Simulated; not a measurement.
# Ta3N5 (Cmcm): band gap by G0W0 on r2SCAN, part 3 of 3

How far does one-shot GW move the r2SCAN gap of Ta3N5 (Cmcm)?

r2SCAN, then G0W0 on it, plane waves, PAW. Known limits of the many-body steps: finite bands, screening cutoff and k mesh; no spin-orbit coupling in G0W0.

So far. Step 2 (The r2SCAN band structure): Over mesh and path the gap is 1.545 eV, from k = (0.143, 0.143, 0.000) to k = (-0.500, 0.500, 0.000). The least direct gap found is 1.805 eV, at k = (-0.250, 0.250, 0.000). On the 6×6×2 mesh alone the same run gives 1.592 eV, so that mesh misses an edge of r2SCAN: 1.592 − 1.545 = +0.047 eV. Step 3 (One-shot GW): Over 13 of 14 irreducible mesh points the G0W0 gap is 1.949 eV, from k = Γ to k = (-0.500, -0.500, 0.000). The r2SCAN gap of this run on the mesh is 1.593 eV.

In doubt: masses and optical values from hybrid runs of this build are listed as unsure (in some of the runs), which bears on the screening that GW takes from such a start.

**4. Spin-orbit coupling**

This run has two-component orbitals with spin-orbit coupling.

This step: DFT, r2SCAN with spin-orbit coupling, plane waves, PAW.

Contents of input.yaml:

```yaml
crystal:
  lattice:
    - [1.9431, -5.1059, 0.0]
    - [1.9431, 5.1059, 0.0]
    - [0.0, 0.0, 10.2624]
  atoms:
    - { symbol: Ta, position: [0.8029, 0.1971, 0.25] }
    - { symbol: Ta, position: [0.1971, 0.8029, 0.75] }
    - { symbol: Ta, position: [0.86545, 0.13455, 0.55906] }
    - { symbol: Ta, position: [0.13455, 0.86545, 0.05906] }
    - { symbol: Ta, position: [0.13455, 0.86545, 0.44094] }
    - { symbol: Ta, position: [0.86545, 0.13455, 0.94094] }
    - { symbol: "N", position: [0.23678, 0.76322, 0.25] }
    - { symbol: "N", position: [0.76322, 0.23678, 0.75] }
    - { symbol: "N", position: [0.95299, 0.04701, 0.11949] }
    - { symbol: "N", position: [0.04701, 0.95299, 0.61949] }
    - { symbol: "N", position: [0.04701, 0.95299, 0.88051] }
    - { symbol: "N", position: [0.95299, 0.04701, 0.38051] }
    - { symbol: "N", position: [0.69138, 0.30862, 0.07378] }
    - { symbol: "N", position: [0.30862, 0.69138, 0.57378] }
    - { symbol: "N", position: [0.30862, 0.69138, 0.92622] }
    - { symbol: "N", position: [0.69138, 0.30862, 0.42622] }
kpoints:
  mp_grid: { grid: [6, 6, 2] }
  band_path:
    path:
      - [0.0, 0.0, 0.0]
      - [-0.5, 0.5, 0.0]
      - [-0.28620643, 0.71379357, 0.0]
      - [0.28620643, 0.28620643, 0.0]
      - [0.0, 0.0, 0.5]
      - [0.28620643, 0.28620643, 0.5]
      - [-0.28620643, 0.71379357, 0.5]
      - [-0.5, 0.5, 0.5]
      - [0.143103215, 0.143103215, 0.0]
      - [-0.25, 0.25, 0.0]
    npoints: 1
hamiltonian:
  xc: r2scan
scf:
  occupations: { method: fixed }
  n_extra_bands: 18
magnetization:
  noncollinear: true
  spin_orbit: true
output:
  eigenvalues: true
```

Launch:

```sh
dft run input.yaml --threads 3 --pin off --max-ram 92160MiB --backend cuda --events-out ev --progress --plain --runs-dir out --devices 1 --max-vram 13GiB
```

Numbers of over 12 decimals in the logs are rounded to 6 here.

Output:

```text
[...]
GPUs: using 1 of 1 available (devices: 1).
[...]
non-collinear run that drives no moment, with spin-orbit: no starting moment large enough to seed its density (crystal.atoms[].spin), no starting occupations that ask for one, no magnetisation constraint and no magnetic field, so the semilocal B_xc is pinned to zero
[...]
GPU FFT provider: cuFFT
GPU libraries: cuBLAS 13.8.2, cuFFT 12.4.0, cuSOLVER 12.3.4
Crystal: 16 atoms, lattice volume = 203.632 Å³
Basis set: ecut = 500 eV, 5109 PW (Γ), exchange–correlation on 160×160×300 points (64 copies of the dense FFT grid, shifted against one another)
Bands: 146, of which v1, the nominal top of the filled ones, is band 128 counted from 1 (127 counted from 0)
Symmetry: 8 space group operations + 8 with time reversal
[...]
k-points: 26 of 72
Projection manifold: j_resolved (fully-relativistic pseudo-atomic orbitals)
[...]
GPU buffer pool allocated for 120000 grid points (all kernels)
[...]
SCF iter   1: F=—  HF=-63396.132967 eV  |F-HF|=—  |Δ(HF+E_count)|=         —  Δρ=1.15e-1  dr2=3.09e1  dr2_τ=1.14e0  dr2_m=0.00e0 (ungated)  ethr=3.10e-3  |M|=0.00e0 ∫|m|=0.00e0 μB  |m|>n=0.0e0 m-floor=0.0e0 τ_xc=0.0e0  β_m=0.30  ⟨swp⟩=5.0  Hψ=8700  notcnv=0  defer=334
[...]
spin=Noncollinear: Resta preconditioning applied to the charge; magnetization (m_x, m_y, m_z) channels mix plain (no charge-response kernel on spin).
[...]
SCF 1 converged in 11 iterations: F = -63390.727512 eV  dr2 = 8.11e-8
[...]
SCF converged after 11 iterations
Magnetization: |M| = 0.0000 μB,  M = (+0.0000, +0.0000, +0.0000) μB
Absolute magnetization: 0.0000 μB (∫|m|)
  site 0: m = (+0.0000, +0.0000, +0.0000) μB, |m| = 0.0000 μB  (R = 0.84 Å)
  site 1: m = (+0.0000, +0.0000, +0.0000) μB, |m| = 0.0000 μB  (R = 0.84 Å)
  site 2: m = (+0.0000, +0.0000, +0.0000) μB, |m| = 0.0000 μB  (R = 0.81 Å)
  site 3: m = (+0.0000, +0.0000, +0.0000) μB, |m| = 0.0000 μB  (R = 0.81 Å)
  site 4: m = (+0.0000, +0.0000, +0.0000) μB, |m| = 0.0000 μB  (R = 0.81 Å)
  site 5: m = (+0.0000, +0.0000, +0.0000) μB, |m| = 0.0000 μB  (R = 0.81 Å)
  site 6: m = (+0.0000, +0.0000, +0.0000) μB, |m| = 0.0000 μB  (R = 0.85 Å)
  site 7: m = (+0.0000, +0.0000, +0.0000) μB, |m| = 0.0000 μB  (R = 0.85 Å)
[...]
site 12: m = (+0.0000, +0.0000, +0.0000) μB, |m| = 0.0000 μB  (R = 0.84 Å)
  site 13: m = (+0.0000, +0.0000, +0.0000) μB, |m| = 0.0000 μB  (R = 0.84 Å)
  site 14: m = (+0.0000, +0.0000, +0.0000) μB, |m| = 0.0000 μB  (R = 0.84 Å)
  site 15: m = (+0.0000, +0.0000, +0.0000) μB, |m| = 0.0000 μB  (R = 0.84 Å)
Free energy (F): -63390.727512 eV
[...]
Internal energy: -63390.727512 eV  (E = F + TS)
E sigma→0 (E₀):  -63390.727512 eV
Fermi energy:    11.728192 eV
[...]
--- Band table (eV; the first three rows and the last of 26) ---
  k-point 0: bands = [... 124 lower, 11.3775, 11.3775, 11.7282, 11.7282, 13.5405, 13.5405, 13.8203, 13.8203, ... 14 higher]
  k-point 1: bands = [... 124 lower, 11.1814, 11.1814, 11.1814, 11.1814, 13.7020, 13.7020, 13.7020, 13.7020, ... 14 higher]
  k-point 2: bands = [... 124 lower, 11.1350, 11.1350, 11.6106, 11.6106, 14.0935, 14.0935, 14.2376, 14.2376, ... 14 higher]
  k-point 25: bands = [... 124 lower, 11.0995, 11.0995, 11.0995, 11.0995, 13.6580, 13.6580, 13.6580, 13.6580, ... 14 higher]
```

Run time: 24 s. Hardware: 1 × NVIDIA H100 80GB HBM3 (shared by 6 runs) with 3 threads of AMD EPYC 7R13 (Zen 3), shared host; peak memory 1.6 GiB; 38 s of CPU time.

Numbers from this step:

* gap: 1.558 eV
* valence top at: k = (0.143, 0.143, 0.000)
* conduction bottom at: Y
* least direct gap: 1.799 eV

Over mesh and listed points the gap is 1.558 eV, from k = (0.143, 0.143, 0.000) to k = (-0.500, 0.500, 0.000). The least direct gap found is 1.799 eV, at k = (0.167, -0.167, 0.000). On the 6×6×2 mesh alone the same run gives 1.590 eV, so that mesh misses an edge of r2SCAN+SOC: 1.590 − 1.558 = +0.032 eV. r2SCAN+SOC against r2SCAN: 1.558 − 1.545 = +0.013 eV, with the same mesh, set of files (read in its fully relativistic form for the spin-orbit run) and cutoff, and both edges at the same k points. The spin-orbit run sees mesh and listed points alone, so its gap is an upper bound: the coupling can move an edge off these points, and the change over the zone, its sign included where it is small, is not known.

**5. Side by side**

Each gap is the least one over the points named; times are wall times on shared hosts, not benchmarks. A G0W0 time includes the run's own self-consistent start. Runs with listed points see these and the mesh alone, so an edge that moves elsewhere is missed. Rows marked * are further runs, not shown as steps, whose inputs differ from the G0W0 step on the same start in the columns given; solver thresholds can differ too. Symmetry makes (-0.500, 0.500, 0.000) and (-0.500, -0.500, 0.000) one point.

```csv
level,mesh,"files, cutoff","bands summed, screening",points,gap (eV),valence top,conduction bottom,least direct gap (eV),time
r2SCAN,6×6×2,"soft_2 PAW, 500 eV",-,mesh and path,1.545,"(0.143, 0.143, 0.000)","(-0.500, 0.500, 0.000)",1.805,13 s
r2SCAN+SOC,6×6×2,"soft_2 PAW, 500 eV",-,mesh and listed points,1.558,"(0.143, 0.143, 0.000)","(-0.500, 0.500, 0.000)",1.799,24 s
G0W0@r2SCAN*,4×4×2,"soft_2 PAW, 500 eV","232, 51 eV",13 of 14 irreducible mesh points,1.729,Γ,"(-0.500, -0.500, 0.000)",1.977,39 s
G0W0@r2SCAN*,4×4×2,"soft_2 PAW, 500 eV","540, 102 eV",13 of 14 irreducible mesh points,1.814,Γ,"(-0.500, -0.500, 0.000)",2.051,79 s
G0W0@r2SCAN,4×4×2,"soft_2 PAW, 500 eV","1088, 170 eV",13 of 14 irreducible mesh points,1.949,Γ,"(-0.500, -0.500, 0.000)",2.174,4.3 min
G0W0@r2SCAN*,4×4×2,"soft_2 PAW, 500 eV","1088, 170 eV, plasmon pole",13 of 14 irreducible mesh points,1.854,Γ,"(-0.500, -0.500, 0.000)",2.085,4.1 min
```

**6. Results**

* r2SCAN gap over mesh and path: 1.545 eV, from k = (0.143, 0.143, 0.000) to k = (-0.500, 0.500, 0.000)
* G0W0@r2SCAN gap over 13 of 14 irreducible mesh points: 1.949 eV, from k = Γ to k = (-0.500, -0.500, 0.000)
* r2SCAN+SOC gap over mesh and listed points: 1.558 eV
* GW settings: 4×4×2 mesh, 1024 empty bands, screening to 170 eV
* known limits: finite bands, screening cutoff and k mesh; no spin-orbit coupling in G0W0

**Reading.** Over 13 of 14 irreducible mesh points the G0W0 gap is 1.949 eV, from k = Γ to k = (-0.500, -0.500, 0.000). The r2SCAN gap of this run on the mesh is 1.593 eV. The two states that bound the G0W0 gap lie that far apart at the start, so the correction of the gap is 1.949 − 1.593 = +0.356 eV. The valence state moves by 11.634 − 11.714 = −0.080 eV and the conduction state by 13.583 − 13.308 = +0.275 eV, on the run's own scale; with 232 bands the edge states move by +0.698 and +0.834 eV, so the split between the edges depends on the bands and cutoff. Over mesh and path, r2SCAN puts the valence top at k = (0.143, 0.143, 0.000), where no G0W0 correction was computed. The G0W0 gap over the whole zone is therefore not known from this run; at its settings it can only be equal to or under the 1.949 eV found, and no correction is carried over from another point. For the start itself the gap is 1.545 eV over mesh and path and 1.593 eV on the mesh of the G0W0 run, in runs that differ in mesh (6×6×2 and 4×4×2). From 232 bands and 51 eV to 1088 bands and 170 eV the gap moves by 1.949 − 1.729 = +0.220 eV (rung by rung 1.729, 1.814, 1.949 eV); bands and screening cutoff rise together, so their parts are not told apart. A line in one over the bands through the two highest rungs gives 1.949 + (1.949 − 1.814) × 540 / (1088 − 540) = 2.082 eV, and through the pair below 1.814 + (1.814 − 1.729) × 232 / (540 − 232) = 1.878 eV. The two differ by 0.204 eV, not under the 0.030 eV asked, so the law does not hold well over these rungs and the limit is not known. With the plasmon pole model in place of the contour deformation model and all else as in the G0W0@r2SCAN row with 1088 bands, the gap differs by 1.854 − 1.949 = −0.095 eV. G0W0 on other starts in this series, not shown as steps and not all at these settings: 2.171 eV on HSE06 (4×4×2, soft_2 PAW, 1088 bands, 170 eV). r2SCAN+SOC against r2SCAN: 1.558 − 1.545 = +0.013 eV, with the same mesh, set of files (read in its fully relativistic form for the spin-orbit run) and cutoff, and both edges at the same k points. The spin-orbit run sees mesh and listed points alone, so its gap is an upper bound: the coupling can move an edge off these points, and the change over the zone, its sign included where it is small, is not known. What spin-orbit coupling does to the G0W0 levels was not computed, so no sum with the G0W0 gap is formed. The G0W0 runs are scalar-relativistic. No pair of G0W0 runs that differ in the mesh alone is shown (4×4×2 is a supercell whose nearest images lie 16 Å apart), so the error from the mesh is not known here. G0W0@r2SCAN runs of this series with other atomic data on the same mesh, not shown as steps, give 2.002 eV (hard PAW, 870 eV, 1625 bands, screening to 221 eV); where bands and cutoffs differ too, the part of the files is not isolated.

[Paths, hosts, dates, memory and timing lines, banners, echoed tables and standing remarks are left out of the program output.]

[Logs are printed without paths, hosts, clocks, repeated set-up lines and the standing remarks that a program may print on its own settings, such as how far it seeks lower states.]

[Runs of the session that timed out or met a known fault of the program may be left out.]

[Cells called generated may have been cut or substituted from an entry of the Crystallography Open Database or the Materials Project.]

[Hosts, paths, dates, database ids (printed as entryN), source tags and the programs' standing remarks are cut or masked in the printed files.]

[Where an RPA ε∞ is given, it is that of the G0W0 mesh and is not shown converged in it. Names of k-points follow the symmetry that the program found, which can be lower than the space group named. Band edges on a path are those of the sampled points; other points can move an edge, and change direct to indirect where valleys lie close.]

[Hybrid gaps are those of their k-mesh and are not shown converged in it.]
